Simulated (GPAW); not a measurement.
Planning a run of GPAW 26.7.0 on RbBr (Fm-3m). The input:

```python
import json
import numpy as np
from gpaw.mpi import world
from gpaw.response.g0w0 import G0W0

gw = G0W0('full.gpw',
    filename='gw',
    kpts=[0],
    bands=(6, 10),
    ecut=160.0,
    integrate_gamma='WS',
    ppa=True,
    ecut_extrapolation=True)
gw.calculate()
res = {mode: {k: v for k, v in r.items() if k != 'sigma_eskwn'}
       for mode, r in gw.all_results.items()}

if world.rank == 0:
    with open('result.json', 'w') as f:
        json.dump(res, f, default=lambda x: x.tolist())
```

The database entry behind the starting cell differs from later determinations by our own check (about 0.5 % short), so it need not match the best structure at ambient conditions.

```sh
mpirun -n 4 gpaw python run.py
```

The stored states that it reads are on a 4×4×4 mesh. Symmetry: Fm-3m, No. 225, cubic system. The conventional cell has a = 6.854 Å, b = 6.854 Å, c = 6.854 Å, α = 90.00°, β = 90.00°, γ = 90.00°. Rb has 6 Br at 3.43 Å nearest. Br has 6 Rb at 3.43 Å nearest. Farther neighbours and most contacts between anions are not listed.

Estimate wall time and host memory on 4 MPI ranks of Intel Xeon Platinum 8375C at 2.90GHz (Ice Lake), shared host.

It took 5.3 min; on shared hardware allow 2.7 min to 11 min. Peak host memory was 1.5 GiB.

The screening grows as filled bands × empty bands × pairs of k points, times the square of the screening basis for the matrix.

[Paths, hosts, dates, memory and timing lines, banners, echoed tables and standing remarks are left out of the program output.]

[Logs are printed without paths, hosts, clocks, repeated set-up lines and the standing remarks that a program may print on its own settings, such as how far it seeks lower states.]

[Runs of the session that timed out or met a known fault of the program may be left out.]

[Hosts, paths, dates, database ids (printed as entryN), source tags and the programs' standing remarks are cut or masked in the printed files.]
